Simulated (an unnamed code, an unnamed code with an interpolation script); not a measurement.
# G0W0 band structure of LiTaO3 (R3c)

Aim: the G0W0 bands of LiTaO3 (R3c) along the symmetry lines, with the gap off the mesh.

Method: LDA, Wannier functions and G0W0, plane waves, PAW, in the unnamed code.

**1. Set-up**

Symmetry: R3c, No. 161, trigonal system. The conventional cell has a = 5.154 Å, b = 5.154 Å, c = 13.783 Å, α = 90.00°, β = 90.00°, γ = 120.00°. Nearest to Li lie 6 O at 2.04 to 2.31 Å. Ta has 6 O at 1.91 to 2.07 Å nearest. O has 2 Ta at 1.91 to 2.07 Å and 2 Li at 2.04 to 2.31 Å nearest. Farther neighbours and most contacts between anions are not listed.

The cell and positions come from the Crystallography Open Database and are kept as given unless a step says otherwise. Spin-orbit coupling is left out unless a step names it.

**2. LDA bands**

The cheap functional maps the bands first; the places of the edges decide which points the dearer methods must see.

This step: DFT, LDA, plane waves, PAW; PAW set soft_1.

Input file input.yaml:

```yaml
crystal:
  lattice:
    - [2.577, 1.4878316437, 4.5943333333]
    - [-2.577, 1.4878316437, 4.5943333333]
    - [0.0, -2.9756632874, 4.5943333333]
  atoms:
    - { symbol: Li, position: [0.2808, 0.2808, 0.2808] }
    - { symbol: Li, position: [0.7808, 0.7808, 0.7808] }
    - { symbol: Ta, position: [0.0009, 0.0009, 0.0009] }
    - { symbol: Ta, position: [0.5009, 0.5009, 0.5009] }
    - { symbol: O, position: [0.11927, 0.3637, 0.72643] }
    - { symbol: O, position: [0.72643, 0.11927, 0.3637] }
    - { symbol: O, position: [0.3637, 0.72643, 0.11927] }
    - { symbol: O, position: [0.22643, 0.8637, 0.61927] }
    - { symbol: O, position: [0.8637, 0.61927, 0.22643] }
    - { symbol: O, position: [0.61927, 0.22643, 0.8637] }
kpoints:
  mp_grid: { grid: [4, 4, 4] }
  band_path:
    path:
      - [[0.0, 0.0, 0.0], [-0.5, -0.5, -0.5], [-0.5, -0.23658182, -0.76341818]]
      - [[-0.23658182, 0.23658182, -0.5], [0.0, 0.0, -0.5], [0.0, 0.0, 0.0], [0.0, 0.36829091, -0.36829091]]
      - [[-0.36829091, 0.0, -0.63170909], [-0.5, 0.0, -0.5], [0.0, 0.0, 0.0]]
    npoints: 10
hamiltonian:
  xc: lda
  pseudopotentials: { kind: paw, paw: { folder: soft_1 }, xc_functional: pbe }
scf:
  occupations: { method: fermi_dirac, width: 0.02 }
  n_extra_bands: 56
output:
  eigenvalues: true
  forces: true
  stress: true
  fatbands: true
  write_density: true
  write_potential: true
  elf: true
  volumetric_format: npy
```

Launch:

```console
$ dft run input.yaml --threads 3 --pin off --max-ram 92160MiB --backend cuda --events-out ev --progress --plain --runs-dir out --devices 1 --max-vram 13GiB
```

Numbers of over 12 decimals in the logs are rounded to 6 here.

What it wrote:

```text
scf.n_extra_bands = 56 over 34 filled bands (N_el = 68.0): the run solves 90 bands
GPUs: using 1 of 1 available (devices: 1).
Engine: dft, x86_64-unknown-linux-gnu
Pseudopotentials: kind: paw
Pseudopotential: Li, paw, valence charge 3, recommended cutoff 420 eV (normal), soft_1/Li.paw
Pseudopotential: Ta, paw, valence charge 13, recommended cutoff 420 eV (normal), soft_1/Ta.paw
Pseudopotential: O, paw, valence charge 6, recommended cutoff 420 eV (normal), soft_1/O.paw
Functional definition: SPW92
  exchange = slater_x
  correlation = pw_c
device memory: the entry about to start is reckoned to put 5.6 GiB on a device that reports 35.1 GiB free (of which the cap on the GPU budget leaves the run 13.0 GiB)
GPU FFT provider: cuFFT
GPU libraries: cuBLAS 13.8.2, cuFFT 12.4.0, cuSOLVER 12.3.4
Crystal: 10 atoms, lattice volume = 105.692 Å³
Basis set: ecut = 420 eV, 2079 PW (Γ)
Bands: 90, of which v1, the nominal top of the filled ones, is band 34 counted from 1 (33 counted from 0)
Symmetry: 6 space group operations
Space group: R3c (ITA 161), of the structure as read, at distance tolerance 4.7e-5 Å
k-points: 13 of 64 (time reversal used)
Non-local potential: Li, projectors of the file, l = 0: 3, l = 1: 2, l = 2: 1
Non-local potential: Ta, projectors of the file, l = 0: 3, l = 1: 2, l = 2: 2, l = 3: 1
Non-local potential: O, projectors of the file, l = 0: 2, l = 1: 2, l = 2: 1
PAW form: soft (Blöchl's): semilocal exchange-correlation on the pseudo side does not see the compensation charge
PAW frozen core: Ta, regenerated for the run's functional, and the local potential with it (the file was generated under x = pbe(κ = 0.804, μ = 0.219515), c = pbe(β = 0.066725))
PAW frozen core: O, regenerated for the run's functional, and the local potential with it (the file was generated under x = pbe(κ = 0.804, μ = 0.219515), c = pbe(β = 0.066725))
PAW one-centre angular grid: Li, 110 points (default); XC on 64 Gauss nodes
PAW one-centre angular grid: Ta, 590 points (default); XC on 64 Gauss nodes
PAW one-centre angular grid: O, 110 points (default); XC on 64 Gauss nodes
Initial density: superposition of atomic densities (chi_scale 0.1, normalization cell, long waves kept (reshape's long-wave potential 0.00 eV rms))
Initial wavefunctions: pseudopotential atomic-orbital guess
GPU buffer pool allocated for 64000 grid points (all kernels)
GPU transforms: local potential and band sums: pruned to the plane-wave sphere, on 40×40×40
Functional: x = slater, c = lda
SCF iter   1: F=—  HF=-23114.964272 eV  |F-HF|=—  |Δ(HF+E_count)|=         —  Δρ=6.07e-2  dr2=2.95e0  ethr=3.10e-3  ⟨swp⟩=6.2  Hψ=5193  notcnv=0  defer=281
preconditioner: auto → Resta (q_TF=auto, 2.535 Å⁻¹)  ε∞=1.9  [insulator: Δε(μ)=4.090 eV  Ē_g=25.702 eV  σ=0.020 eV  W_gap=1.00  n_scr=26 (ndim 8)  ℏωp=25.0 eV  f_vac=0.000  D(μ)=0.00/eV (n_scr^D=0)  ε∞_Penn≈1.9]
SCF iter   2: F=—  HF=-23114.511455 eV  |F-HF|=—  |Δ(HF+E_count)|=   4.53e-1  Δρ=3.18e-2  dr2=8.68e-1  ethr=3.10e-3  ⟨swp⟩=2.0  Hψ=1430  notcnv=0  defer=608
SCF iter   3: F=—  HF=-23114.360189 eV  |F-HF|=—  |Δ(HF+E_count)|=   1.51e-1  Δρ=2.66e-3  dr2=7.27e-3  ethr=1.28e-3  ⟨swp⟩=2.1  Hψ=895  notcnv=0  defer=649
SCF iter   4: F=—  HF=-23114.360221 eV  |F-HF|=—  |Δ(HF+E_count)|=   3.19e-5  Δρ=2.87e-4  dr2=7.22e-5  ethr=1.07e-5  ⟨swp⟩=2.0  Hψ=1042  notcnv=0  defer=649
SCF iter   5: F=—  HF=-23114.359929 eV  |F-HF|=—  |Δ(HF+E_count)|=   2.92e-4  Δρ=6.56e-5  dr2=5.09e-6  ethr=1.06e-7  ⟨swp⟩=2.5  Hψ=919  notcnv=0  defer=649
SCF iter   6: F=—  HF=-23114.359930 eV  |F-HF|=—  |Δ(HF+E_count)|=   1.95e-7  Δρ=1.49e-5  dr2=2.48e-7  ethr=7.49e-9  ⟨swp⟩=2.0  Hψ=931  notcnv=0  defer=649
SCF iter   7: F=-23114.359930 eV  HF=-23114.359930 eV  |F-HF|=3.35e-10  |Δ(HF+E_count)|=   4.04e-8  Δρ=2.30e-6  dr2=3.47e-9  ethr=1.47e-10  ⟨swp⟩=18.5  Hψ=11048  notcnv=0
SCF 1 converged in 7 iterations: F = -23114.359930 eV  dr2 = 3.47e-9
[...]
device memory: the entry about to start is reckoned to put 4.1 GiB on a device that reports 35.9 GiB free (of which the cap on the GPU budget leaves the run 13.0 GiB)
NSCF: frozen V_eff on 73 k-points
SCF converged after 7 iterations
Free energy (F): -23114.359930 eV
Harris-Foulkes:  -23114.359930 eV  (|F-HF|=3.35e-10)
Internal energy: -23114.359930 eV  (E = F + TS)
E sigma→0 (E₀):  -23114.359930 eV
Fermi energy:    9.125728 eV
--- Per-component energies (eV) ---
  E_band       = -612.211676
  E_kinetic    = 1813.992076
  E_local      = -4001.129002  (includes V_loc(G=0)·N_el)
  E_nonlocal   = 280.095842
  E_hartree    = 1420.324578
  E_xc         = -1073.981078
  E_vxc        = -1030.273074  (∫ρ·V_xc dr)
  E_paw        = -17070.342314  (= ΣΔE_a)
  E_vpaw       = -515.551838  (= ΣTr[D̂ρ^β])
  E_aug_tail   = 0.005400  (compensation charges beyond the density's cutoff)
  E_ewald      = -4484.424955
  E_core_change = 1.099523  (= ΣΔE_core)
  E_smearing   = -0.000000  (= −TS)
  E_closure    = 0.000000  (closes the sum)
  Σ components = -23114.359930   (vs F -23114.359930, Δ=0.00e0)
--- Forces (eV/Å), atoms counted from 1 ---
  atom   1  Li     0.00000000     0.00000000     0.06040108
  atom   2  Li     0.00000000     0.00000000     0.06040108
  atom   3  Ta    -0.00000000     0.00000000    -0.17707706
  atom   4  Ta    -0.00000000    -0.00000000    -0.17707706
  atom   5  O      0.09067535    -0.00888738     0.03889757
  atom   6  O     -0.03764098     0.08297085     0.03889757
  atom   7  O     -0.05303438    -0.07408347     0.03889757
  atom   8  O      0.05303438    -0.07408347     0.03889757
  atom   9  O     -0.09067535    -0.00888738     0.03889757
  atom  10  O      0.03764098     0.08297085     0.03889757
  max |Σ_I F_I| component: 3.35e-5 eV/Å
--- Stress (GPa, compression-positive) ---
       -6.178218       0.000000      -0.000000
        0.000000      -6.178218      -0.000000
       -0.000000      -0.000000      -5.888166
  P = ⅓ Tr σ = -6.0815 GPa (-60.815 kbar)
--- Band table (eV; the first three rows and the last of 13) ---
  k-point 0: bands = [... 30 lower, 6.7409, 6.8547, 7.2125, 7.2125, 11.0197, 11.0197, 11.3713, 13.1098, ... 52 higher]
  k-point 1: bands = [... 30 lower, 6.8174, 6.8751, 7.0430, 7.1557, 11.2985, 11.3351, 11.7514, 13.0047, ... 52 higher]
  k-point 2: bands = [... 30 lower, 6.8782, 6.8782, 6.9873, 6.9873, 11.8185, 11.8185, 12.4909, 12.4909, ... 52 higher]
  k-point 12: bands = [... 30 lower, 6.9296, 6.9296, 6.9296, 6.9296, 12.3951, 12.3951, 12.6989, 12.6989, ... 52 higher]
```

Wall time 16 s (1 × NVIDIA H100 80GB HBM3 (shared by 6 runs) with 3 threads of AMD EPYC 7R13 (Zen 3), shared host); peak memory 0.99 GiB.

Numbers from this step:

- pressure: -6.082 GPa
- filled bands: 34
- gap: 3.786 eV
- valence top at: k = (-0.150, -0.150, -0.150)
- conduction bottom at: Γ
- least direct gap: 3.807 eV

The gap is indirect, with the least direct gap 0.02 eV higher. The pressure of -6 GPa says that this functional would shrink the cell; it is kept.

Electronic bands along the path, in eV, zero at the top of the highest nominally filled band:

```csv
point,band 31,band 32,band 33,band 34,band 35,band 36,band 37,band 38
Γ,-0.49,-0.38,-0.02,-0.02,3.79,3.79,4.14,5.88
halfway,-0.54,-0.54,-0.03,-0.03,4.41,4.41,4.45,5.97
T,-0.30,-0.30,-0.30,-0.30,5.16,5.16,5.46,5.46
halfway,-0.59,-0.59,-0.30,-0.30,4.75,4.75,5.34,5.34
H2,-0.69,-0.69,-0.32,-0.32,4.36,4.36,5.21,5.21
jump to H0,-0.69,-0.69,-0.32,-0.32,4.36,4.36,5.21,5.21
halfway,-0.48,-0.48,-0.22,-0.22,4.34,4.34,5.27,5.27
L,-0.36,-0.36,-0.25,-0.25,4.58,4.58,5.26,5.26
halfway,-0.42,-0.36,-0.19,-0.08,4.06,4.10,4.52,5.77
Γ,-0.49,-0.38,-0.02,-0.02,3.79,3.79,4.14,5.88
halfway,-0.46,-0.35,-0.29,-0.03,4.12,4.39,4.54,5.46
S0,-0.84,-0.53,-0.44,-0.15,3.99,4.52,5.19,5.25
jump to S2,-0.84,-0.53,-0.44,-0.15,3.99,4.52,5.19,5.25
halfway,-0.85,-0.65,-0.42,-0.21,3.86,4.51,5.16,5.21
F,-0.87,-0.59,-0.44,-0.27,3.85,4.50,5.11,5.18
halfway,-0.58,-0.41,-0.21,-0.11,3.87,4.51,4.70,5.31
Γ,-0.49,-0.38,-0.02,-0.02,3.79,3.79,4.14,5.88
```

ELF in the ac plane of the conventional cell at fractional y = 0.000, with atoms of Li and Ta and O within 0.2 Å of it. It is the smooth field of the valence electrons, not physical close to the nuclei.

Ten even steps from '_' (0.01) to '@' (0.90), each cell a mean:
```
****==**%%%%**::______..****
----**%%**%%%%==____......--
__::**%%%%%%**::____________
____..------..::----::______
__________..==##%%%%##==..__
::________::**%%++**@@##....
@@==______..==##%%%%%%==..%%
--....----::..::----::____::
__::**%%%%%%++::____________
__--##%%**%%%%==______....__
++====##%%%%**::________::==
==##==::----..__::--::::**++
**##--______..++%%%%##==++**
--::....____::##%%######----
____________..++##%%%%##--__
______..------..::----::____
____--**%%%%%%**::__________
::__==%%%%++##%%==________..
@@--..**%%%%%%**::______..%%
--..__..----::..::----::__::
____________..==##%%%%##==__
____..______::##%%**##%%++..
++--..______..==##%%%%**--==
==##==..----..__::--::::##++
```
Columns run along a (5.2 Å), rows up along c (13.8 Å), edges of the conventional cell, whose origin can differ from the input's. Atoms in or near the plane, at fractional coordinates: Li at (0.00, 0.72), Li at (0.00, 0.22), Ta at (0.00, 0.00), Ta at (0.00, 0.50), O at (0.37, 0.26), O at (0.28, 0.60), O at (0.62, 0.76), O at (0.68, 0.10).

Valence density in the ac plane of the conventional cell at fractional y = 0.000, with atoms of Li and Ta and O within 0.2 Å of it. It is the smooth field of the valence electrons, not physical close to the nuclei.

Ten even steps from '0' (0.0 e/Å³) to '9' (7.3 e/Å³), each cell a mean:
```
54112100000025
10148510000001
00012200000000
00000000000000
00000001220000
00000003982000
81000001331005
10000000000001
00012100000000
00158510000000
21123100000002
55100000000035
54100000122135
10000000376201
00000000122000
00000000000000
00001320000000
00015961000000
81002320000005
10000000000001
00000000122000
00000000277200
21000000122112
55100000000035
```
Columns run along a (5.2 Å), rows up along c (13.8 Å), edges of the conventional cell, whose origin can differ from the input's. Atoms in or near the plane, at fractional coordinates: Li at (0.00, 0.72), Li at (0.00, 0.22), Ta at (0.00, 0.00), Ta at (0.00, 0.50), O at (0.37, 0.26), O at (0.28, 0.60), O at (0.62, 0.76), O at (0.68, 0.10).

**3. Wannier functions (O:2p Ta:5d) on 8×8×8**

Localised functions give a small Hamiltonian that interpolates between mesh points at no cost.

This step: maximally localised Wannier functions, LDA, plane waves, PAW; PAW set soft_1.

input.yaml, the sections that differ from step 2:

```yaml
kpoints:
  mp_grid: { grid: [4, 4, 4] }
scf:
  occupations: { method: fixed }
  n_extra_bands: 56
output:
  wannier:
    kmesh: [8, 8, 8]
    projections: [{ species: O, l: p, shell: 2 }, { species: Ta, l: d, shell: 5 }]
    minimise: true
    write_hr: true
    seedname: w
    conv_tol: 1.0e-06
    max_iter: 20000
    stability_check: false
    disentanglement:
      window: [2.13, 18.88]
      frozen_window: [2.13, 14.02]
      conv_tol: 1.0e-08
# crystal, hamiltonian: as in step 2
```

What it wrote:

```text
[...]
GPUs: using 1 of 1 available (devices: 1).
[...]
GPU FFT provider: cuFFT
GPU libraries: cuBLAS 13.8.2, cuFFT 12.4.0, cuSOLVER 12.3.4
Crystal: 10 atoms, lattice volume = 105.692 Å³
Basis set: ecut = 420 eV, 2079 PW (Γ)
Bands: 90, of which v1, the nominal top of the filled ones, is band 34 counted from 1 (33 counted from 0)
Symmetry: 6 space group operations
[...]
k-points: 13 of 64 (time reversal used)
[...]
GPU buffer pool allocated for 64000 grid points (all kernels)
[...]
SCF iter   1: F=—  HF=-23114.965592 eV  |F-HF|=—  |Δ(HF+E_count)|=         —  Δρ=6.07e-2  dr2=2.95e0  ethr=3.10e-3  ⟨swp⟩=4.0  Hψ=4133  notcnv=0  defer=664
[...]
SCF iter   8: F=-23114.359930 eV  HF=-23114.359930 eV  |F-HF|=1.13e-10  |Δ(HF+E_count)|=   1.96e-8  Δρ=1.56e-6  dr2=2.08e-9  ethr=1.12e-10  ⟨swp⟩=1.0  Hψ=2091  notcnv=0
SCF 1 converged in 8 iterations: F = -23114.359930 eV  dr2 = 2.08e-9
[...]
NSCF: frozen V_eff on 13 k-points
the band table was solved once the SCF had ended and its energy, with any forces and stress, was formed, with the checks that follow a solve (4132 applications of the Hamiltonian). They found nothing against the state; the energy, forces and stress were not computed again (output.eigenvalues in the input reference)
[...]
the Wannier pass solved 67 of the 512 points of its mesh, and has the states at the others by symmetry: states obtained by the crystal's operations at points that were solved too leave a residual of 2.89e-13 eV (read by the count's bands and the next), within 5.56e-6 eV
SCF converged after 8 iterations
Free energy (F): -23114.359930 eV
[...]
Internal energy: -23114.359930 eV  (E = F + TS)
E sigma→0 (E₀):  -23114.359930 eV
Fermi energy:    7.212475 eV
[...]
--- Band table (eV; the first three rows and the last of 13) ---
  k-point 0: bands = [... 30 lower, 6.7409, 6.8547, 7.2125, 7.2125, 11.0197, 11.0197, 11.3713, 13.1098, ... 52 higher]
  k-point 1: bands = [... 30 lower, 6.8174, 6.8751, 7.0430, 7.1557, 11.2985, 11.3351, 11.7514, 13.0047, ... 52 higher]
  k-point 2: bands = [... 30 lower, 6.8782, 6.8782, 6.9873, 6.9873, 11.8185, 11.8185, 12.4909, 12.4909, ... 52 higher]
  k-point 12: bands = [... 30 lower, 6.9296, 6.9296, 6.9296, 6.9296, 12.3951, 12.3951, 12.6989, 12.6989, ... 52 higher]
Wannier search: line search 1 of at most 20000: gauge-dependent spread (as the search counts it) 5.8471861 Å², largest recent change 1.6e0 Å² against conv_tol 1.0e-6 Å², 0 stops escaped
[...]
```

Wall time 7 min (1 × NVIDIA H100 80GB HBM3 (shared by 6 runs) with 3 threads); peak memory 1.6 GiB; 7.5 min of CPU time.

w.win, one line in 2:

```text
! dft wannier90 interface
! states of the run's bands (counted from 1): 1-48
num_wann  = 28
conv_tol = 1e-6
dis_win_min = 2.13
dis_froz_min = 2.13
dis_num_iter = 10000
guiding_centres = true

Ang
      -2.5769999999985576       1.4878316437008328             4.5943333333
end unit_cell_cart
begin atoms_frac
Li                    0.7808                   0.7808                   0.7808
Ta                    0.5009                   0.5009                   0.5009
O                    0.72643                  0.11927                   0.3637
O                    0.22643                   0.8637                  0.61927
O                    0.61927                  0.22643                   0.8637
```

This step gave:

| Item | Value |
| --- | --- |
| gauge-invariant spread | 39.31 Å² |
| diagonal spread | 0.1077 Å² |
| off-diagonal spread | 2.792 Å² |
| total spread | 42.21 Å² |
| least projectability | 0.1361 |
| localisation steps | 15847 |
| disentanglement steps | 274 |
| r.m.s. interpolation error | 1.27e-4 eV |
| r.m.s. error near the gap | 1.01e-4 eV |

Near the gap the model misses directly solved bands by 0.1 meV r.m.s. and by 1 meV at most in the window tested. This tests the starting bands, not the corrections carried with them.

Wannier functions, by row:

```csv
function,x (Å),y (Å),z (Å),spread (Å²),nearest atom,distance (Å)
1,-0.628,-1.417,5.524,0.784,O5,0.042
2,-0.693,-1.442,5.573,0.792,O5,0.065
3,-0.595,-1.484,5.5,1.461,O5,0.078
4,1.581,0.225,5.49,1.424,O6,0.084
5,1.545,0.17,5.538,0.808,O6,0.028
6,1.594,0.118,5.569,0.795,O6,0.066
7,-0.915,1.253,5.518,0.806,O7,0.045
8,-0.985,1.259,5.505,1.427,O7,0.072
9,-0.903,1.321,5.573,0.791,O7,0.065
10,-1.662,-0.235,7.816,0.806,O8,0.045
11,-1.592,-0.229,7.802,1.427,O8,0.072
12,-1.674,-0.167,7.87,0.791,O8,0.065
13,0.628,1.559,7.821,0.784,O9,0.042
14,0.693,1.534,7.87,0.792,O9,0.065
15,0.595,1.492,7.797,1.461,O9,0.078
16,0.996,-1.263,7.787,1.424,O10,0.084
17,1.032,-1.318,7.835,0.808,O10,0.028
18,0.983,-1.37,7.866,0.795,O10,0.066
19,0.01,0.011,0.101,1.45,Ta3,0.09
20,-0.158,0.125,-0.246,3.877,Ta3,0.327
21,0.143,-0.143,-0.247,3.879,Ta3,0.329
22,-0.019,-0.005,0.022,1.407,Ta3,0.022
23,0.022,0.008,0.025,1.405,Ta3,0.026
24,-0.01,0.011,6.993,1.45,Ta4,0.09
25,0.158,0.125,6.646,3.877,Ta4,0.327
26,-0.143,-0.143,6.645,3.879,Ta4,0.329
27,0.019,-0.005,6.914,1.407,Ta4,0.022
28,-0.022,0.008,6.916,1.405,Ta4,0.026
```

Frozen up to 6.79 eV; above it the model need not follow the bands. Electronic bands along the path, in eV, zero at the valence-band top:

```csv
point,band 31,band 32,band 33,band 34,band 35,band 36,band 37,band 38
Γ,-0.49,-0.38,-0.02,-0.02,3.79,3.79,4.14,5.88
halfway,-0.54,-0.54,-0.03,-0.03,4.41,4.41,4.45,5.97
T,-0.30,-0.30,-0.30,-0.30,5.16,5.16,5.46,5.46
halfway,-0.59,-0.59,-0.30,-0.30,4.75,4.75,5.34,5.34
H2,-0.69,-0.69,-0.32,-0.32,4.36,4.36,5.21,5.21
jump to H0,-0.69,-0.69,-0.32,-0.32,4.36,4.36,5.21,5.21
halfway,-0.48,-0.48,-0.22,-0.22,4.34,4.34,5.27,5.27
L,-0.36,-0.36,-0.25,-0.25,4.58,4.58,5.26,5.26
halfway,-0.42,-0.36,-0.19,-0.08,4.06,4.10,4.52,5.77
Γ,-0.49,-0.38,-0.02,-0.02,3.79,3.79,4.14,5.88
halfway,-0.46,-0.35,-0.29,-0.03,4.12,4.39,4.54,5.46
S0,-0.84,-0.53,-0.44,-0.15,3.99,4.52,5.19,5.25
jump to S2,-0.84,-0.53,-0.44,-0.15,3.99,4.52,5.19,5.25
halfway,-0.84,-0.65,-0.42,-0.21,3.86,4.51,5.16,5.21
F,-0.87,-0.59,-0.44,-0.27,3.85,4.50,5.11,5.18
halfway,-0.58,-0.41,-0.21,-0.11,3.87,4.51,4.70,5.31
Γ,-0.49,-0.38,-0.02,-0.02,3.79,3.79,4.14,5.88
```

The same for Kohn-Sham, solved directly:

```csv
point,band 31,band 32,band 33,band 34,band 35,band 36,band 37,band 38
Γ,-0.49,-0.38,-0.02,-0.02,3.79,3.79,4.14,5.88
T,-0.30,-0.30,-0.30,-0.30,5.16,5.16,5.46,5.46
H2,-0.69,-0.69,-0.32,-0.32,4.36,4.36,5.21,5.21
H0,-0.69,-0.69,-0.32,-0.32,4.36,4.36,5.21,5.21
L,-0.36,-0.36,-0.25,-0.25,4.58,4.58,5.26,5.26
Γ,-0.49,-0.38,-0.02,-0.02,3.79,3.79,4.14,5.88
S0,-0.84,-0.53,-0.44,-0.15,3.99,4.52,5.19,5.25
S2,-0.84,-0.53,-0.44,-0.15,3.99,4.52,5.19,5.25
F,-0.87,-0.59,-0.44,-0.27,3.85,4.50,5.11,5.18
Γ,-0.49,-0.38,-0.02,-0.02,3.79,3.79,4.14,5.88
```

(Continued in part 2 of 2.)

[Paths, hosts, dates, memory and timing lines, banners, echoed tables and standing remarks are left out of the program output.]

[Logs are printed without paths, hosts, clocks, repeated set-up lines and the standing remarks that a program may print on its own settings, such as how far it seeks lower states.]

[Runs of the session that timed out or met a known fault of the program may be left out.]

[Hosts, paths, dates, database ids (printed as entryN), source tags and the programs' standing remarks are cut or masked in the printed files.]
